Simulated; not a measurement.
# N_O (0) in a 96-atom cell of ZrO2 (P2_1/c), part 2 of 2

How does the lattice of ZrO2 (P2_1/c) respond to N_O at charge 0, and which states lie at the filling edge? The model is a cell of 96 host atoms with 1 O taken out and 1 N put in.

Plane-wave PAW DFT, r2SCAN; relaxation and single points of a defect supercell.

So far: Set-up; Relaxation, r2SCAN.

## (3) Levels and charges at this geometry

Level of this step: plane-wave PAW DFT, r2SCAN; single point of a neutral defect supercell on the structure relaxed with r2SCAN; PAW set soft_1.

The relaxed structure is kept and the sampling changed to a 2×2×2 shifted mesh. This run also reports how far each state near the gap is spread, and the spin density at the nuclei.

The sampling is now a 2×2×2 shifted mesh.

Input file q0_M1.point/input.yaml:

```yaml
crystal:
  checkpoint: "../q0_M1.relax.run"
  host: checkpoint
basis:
  ecutwfc: 500
  xc_grid: 2
hamiltonian:
  xc: r2scan
  pseudopotentials: { kind: paw, paw: { folder: soft_1 } }
kpoints:
  mp_grid: { grid: [2, 2, 2], shift: [0.5, 0.5, 0.5] }
magnetization:
  spin_polarized: true
  initial_magnetization: 1
  spin_locking: { lock_magnetization: hard }
scf:
  occupations: { method: fermi_dirac, width: 0.01 }
  max_iter: 80
output:
  forces: true
  eigenvalues: true
  charged_corrections:
    epsilon: [[5.41, 0.0, 0.17], [0.0, 5.46, 0.0], [0.17, 0.0, 5.06]]
    static_epsilon: [[24.57, 0.0, 1.56], [0.0, 22.75, 0.0], [1.56, 0.0, 17.9]]
    defect_position: [0.465398, 0.416844, 0.577988]
  eigenstates: { localisation: true }
  populations: true
  efg: {}
checkpoint:
  read: "../q0_M1.relax.run"
  write: "../q0_M1.point.run"
  compress: false
  write_wavefunctions: false
  write_every: 100000
```

Started as:

```
> dft run input.yaml --threads 8 --pin off --max-ram 15073MiB --backend cpu --events-out ev --progress --plain --runs-dir out
```

Numbers of over 12 decimals in the logs are rounded to 6 here.

The log of the run:

```text
[...]
crystal.checkpoint: the structure is that of <dir>, a `relax` run, at its step 8: its result, under r2scan at a charge of 0 e; 96 atoms read, 0 with a starting moment; crystal.structure_sha256 for this input is
Zr: output.efg is read without spin–orbit coupling, which moves field gradients at and beside such atoms by some per cent and up to a factor of two; PAW files take it under magnetization.noncollinear and magnetization.spin_orbit
[...]
Crystal: 96 atoms, lattice volume = 1132.759 Å³
Basis set: ecut = 500 eV, 28759 PW (Γ), exchange–correlation on 160×160×160 points (8 copies of the dense FFT grid, shifted against one another)
Bands: 480, of which v1, the nominal top of the filled ones, is band 384 counted from 1 (383 counted from 0)
Symmetry: 1 space group operations
[...]
k-points: 4 of 8 (time reversal used)
[...]
Stability of the state it starts from, as read at its close in the collinear treatment: not read, because the mixer in use, unlike msr1, does not test its closes by its own steps (another_mixer); its run was given moments
Starting moments: Σ|m| = 1 μB on 96 of 96 sites; this step starts from the density that it was given
[...]
SCF iter   5: F=-170637.578365 eV  HF=-170637.578365 eV  |F-HF|=7.92e-9  |Δ(HF+E_count)|=   5.80e-8  Δρ=1.23e-6 (↑1.21e-6 ↓1.23e-6)  dr2=3.75e-8  dr2_τ=5.89e-10  dr2_m=2.38e-10  M=1.000 μB ∫|m|=1.161 μB  ethr=1.30e-11  ⟨swp⟩=4.6  Hψ=10892  notcnv=0
SCF 1 converged in 5 iterations: F = -170637.578365 eV  dr2 = 3.75e-8
[...]
this state was not tested for a lower state beside it, because the mixer in use, unlike msr1, does not test its closes by its own steps (another_mixer; see scf.mixing.algorithm and scf.lower_state_search)
SCF converged after 5 iterations
Magnetization: 1.0000 μB (384.0000 up, 383.0000 down)
Absolute magnetization: 1.1634 μB (∫|ρ↑−ρ↓|, with the PAW one-centre terms)
[...]
Per-site moments (μB) at R_I (Å): [(-0.00628024, 0.843157), (0.000929377, 0.848184), (0.000284779, 0.847508), [... 93 left out ...]
Free energy (F): -170637.578365 eV
[...]
Internal energy: -170637.578365 eV  (E = F + TS)
E sigma→0 (E₀):  -170637.578365 eV
Fermi energy:    11.242528 (↑ 12.253372, ↓ 11.242528) eV
[...]
--- Forces (eV/Å), atoms counted from 1 ---
  atom   1  Zr     0.00328647    -0.00723478     0.01212331
  atom   2  Zr    -0.00214115    -0.00172592     0.00416476
  [... 7 atoms left out ...]
  atom  10  O     -0.00161686     0.00631969    -0.00975654
  atom  11  O     -0.00491328    -0.00063716    -0.00318584
  [... 2 atoms left out ...]
  atom  14  Zr     0.00068551     0.00267874     0.00055129
  [... 8 atoms left out ...]
  atom  23  O     -0.00196368     0.00033751     0.00399706
  atom  24  N     -0.00216841    -0.00190250    -0.00548250
  [... 41 atoms left out ...]
  atom  66  O      0.00247830     0.00145099     0.00128585
  [... 10 atoms left out ...]
  atom  77  O     -0.00510188     0.00329466    -0.00246274
  [... 10 atoms left out ...]
  atom  88  Zr    -0.00011496    -0.00215179     0.00293017
  [... 1 atom left out ...]
  atom  90  O      0.00463461     0.00264913    -0.00039157
  [... 6 atoms left out ...]
  max |Σ_I F_I| component: 3.66e-3 eV/Å
--- PAW observables at the nuclei: V_zz in 10²¹ V/m², potentials from the cell's mean, atoms counted from 1 ---
  atom   1  Zr V_zz =    +6.772082   η = 0.5022   by run symmetry: allowed
            electrostatic potential = -5924.764638 V   contact ρ = 508398.166614 e/Å³   contact ρ_s (e/Å³): all electrons -0.189582, valence -0.200102
  [... 16 lines on atoms farther from the defect left out ...]
  atom  10  O  V_zz =    +1.039104   η = 0.8461   by run symmetry: allowed
[...]
atom  11  O  V_zz =    +1.504528   η = 0.8528   by run symmetry: allowed
[...]
atom  14  Zr V_zz =    +5.483257   η = 0.5686   by run symmetry: allowed
[...]
atom  23  O  V_zz =    +1.105426   η = 0.6493   by run symmetry: allowed
[...]
atom  24  N  V_zz =   +12.233729   η = 0.0790   by run symmetry: allowed
[...]
atom  66  O  V_zz =    -1.040447   η = 0.4522   by run symmetry: allowed
[...]
atom  77  O  V_zz =    -0.884389   η = 0.4926   by run symmetry: allowed
[...]
atom  88  Zr V_zz =    -5.319153   η = 0.8896   by run symmetry: allowed
[...]
atom  90  O  V_zz =    +1.013820   η = 0.2431   by run symmetry: allowed
[...]
--- Band table (eV; the first three rows and the last of 8) ---
[...]
[... further k-points left out ...]
--- Löwdin populations: 96 sites ---
  site symbol       q [e]    m [muB]
     0     Zr     10.4870    -0.0151
     1     Zr     10.4454     0.0017
  [... 7 atoms left out ...]
     9      O      6.7503     0.0105
    10      O      6.6943     0.0340
  [... 2 atoms left out ...]
    13     Zr     10.5044    -0.0033
  [... 8 atoms left out ...]
    22      O      6.6994     0.0094
    23      N      5.5907     0.8490
  [... 41 atoms left out ...]
    65      O      6.6998     0.0350
  [... 10 atoms left out ...]
    76      O      6.7018     0.0058
  [... 10 atoms left out ...]
    87     Zr     10.5110    -0.0107
  [... 1 atom left out ...]
    89      O      6.6948     0.0371
  [... 6 atoms left out ...]
  spilling = 0.004150 (of n_electrons = 767.000000)
```

The job ended after 4.5 min (8 threads of Arm Neoverse V2, shared host; peak memory 11 GiB; 35 min of CPU time).

Under r2SCAN at a 2×2×2 shifted mesh the largest force component on this structure is 0.01 eV/Å.

From eigenstates.tsv, first k-point; energies on the run's zero. The participation number counts the atoms that a state is spread over, of 96; bands count from 0.

```csv
spin,band,energy (eV),occupation,participation,largest share on,share
down,377,9.662,1.00,60.5,O35,0.04
down,378,9.704,1.00,38.5,O47,0.05
down,379,9.834,1.00,18.6,O36,0.10
down,380,9.907,1.00,20.4,O72,0.06
down,381,10.055,1.00,5.1,N24,0.42
down,382,10.496,1.00,3.4,N24,0.53
down,383,11.989,0.00,2.8,N24,0.59
down,384,14.303,0.00,64.9,Zr37,0.02
down,385,14.413,0.00,66.9,Zr50,0.02
down,386,14.540,0.00,64.3,Zr73,0.03
down,387,14.621,0.00,58.5,Zr87,0.03
up,378,9.651,1.00,53.2,O83,0.04
up,379,9.741,1.00,35.8,N24,0.08
up,380,9.815,1.00,10.4,N24,0.28
up,381,9.904,1.00,26.2,O29,0.05
up,382,9.939,1.00,20.0,N24,0.16
up,383,10.225,1.00,4.3,N24,0.46
up,384,14.300,0.00,64.8,Zr40,0.02
up,385,14.404,0.00,66.7,Zr51,0.02
up,386,14.534,0.00,65.3,Zr64,0.02
up,387,14.617,0.00,58.9,Zr87,0.03
up,388,14.652,0.00,48.2,Zr39,0.04
```

Under r2SCAN at the first k-point of a 2×2×2 shifted mesh, the highest filled state is spin down, spread over 3 of 96 atoms, and the lowest empty one, 1.49 eV above it, is spin down, spread over 3 of 96 atoms.

Löwdin populations of the atoms near the centre, and their excess over far atoms of the same element, which can also hold differences between inequivalent host sites (the log counts sites from 0):

```csv
atom,distance from the centre (Å),electrons,excess
N24,0.05,5.591,-
Zr14,2.12,10.504,0.057
Zr88,2.14,10.511,0.064
Zr1,2.17,10.487,0.040
O10,2.58,6.750,0.026
O77,2.62,6.702,-0.022
O11,2.77,6.694,-0.030
O66,2.81,6.700,-0.024
```

The largest moments in the atoms' spheres: N24 0.64, O90 0.04, O66 0.03, O11 0.03, O43 0.02, O58 0.01 μB.

Contact couplings A = (2/3) μ0 ge μB gN μN ρs / (2S h), for each element's most abundant magnetic isotope:

```csv
atom,isotope,distance from the centre (Å),contact spin density (e/Å³),A (MHz)
N24,14N,0.05,0.600,28.7
Zr88,91Zr,2.14,-0.265,16.4
Zr14,91Zr,2.12,-0.223,13.8
Zr1,91Zr,2.17,-0.190,11.7
O11,17O,2.77,0.128,-11.5
O90,17O,2.84,0.107,-9.6
O66,17O,2.81,0.0959,-8.6
O43,17O,2.94,0.0649,-5.8
O58,17O,3.01,0.0443,-4.0
Zr3,91Zr,4.27,0.0378,-2.3
```

From the caveats of place-levels on the r2SCAN run of this state at a 2×2×2 shifted mesh, each cut to its opening words:

- charge 0 (1 μB): flagged: stability check not made

## (4) What came out

```json
{
 "charge": "0",
 "total moment": "1.00 μB, locked in the input",
 "energy gained in the first finished relaxation of this state as set up": "2.19 eV, from the randomly displaced start",
 "largest displacement from the ideal sites": "0.09 Å",
 "neighbours of N24": "Zr 2.12, Zr 2.12, Zr 2.21, O 2.61, O 2.64, O 2.80, O 2.81, O 2.82, O 2.85 Å",
 "move of N24 off its site": "0.05 Å",
 "highest filled state at the first k-point": "spin down, spread over 3 of 96 atoms",
 "lowest empty state at the first k-point": "1.49 eV above it, spin down, spread over 3 of 96 atoms",
 "largest moment in an atom's sphere": "0.64 μB on N24",
 "largest contact hyperfine coupling": "29 MHz (14N, N24)"
}
```

What this shows: At charge 0 the cell relaxes by 2.19 eV from its start (a figure that depends in part on that start) in its first finished relaxation; after the last one (r2SCAN) atoms stand up to 0.09 Å from the ideal sites; at the first k-point the highest filled state is spread over 3 of 96 atoms and the lowest empty one lies 1.49 eV above it. place-levels (r2SCAN) holds charge 0 at 1 μB, and puts (+1/0) at 0.79 eV and (0/−1) at 1.33 eV above the valence top, with a gap of 4.16 eV. The energy fell by 2.187 eV from the randomly displaced start; against the sites as typed, O23 ends farthest off, by 0.09 Å, once the mean shift is taken out. Limits: r2SCAN makes the gap too small and tends to spread out bound carriers.

[Logs are printed without paths, hosts, clocks, repeated set-up lines and the standing remarks that a program may print on its own settings, such as how far it seeks lower states.]

[Hosts, paths, dates, database ids (printed as entryN), source tags and the programs' standing remarks are cut or masked in the printed files.]

[A defect's name tells the site on which it was built; relaxed atoms can leave that site.]

[For some hosts the program warned that the k-mesh of the response run may be too coarse for force constants and the static dielectric constant; such warnings are not shown here.]
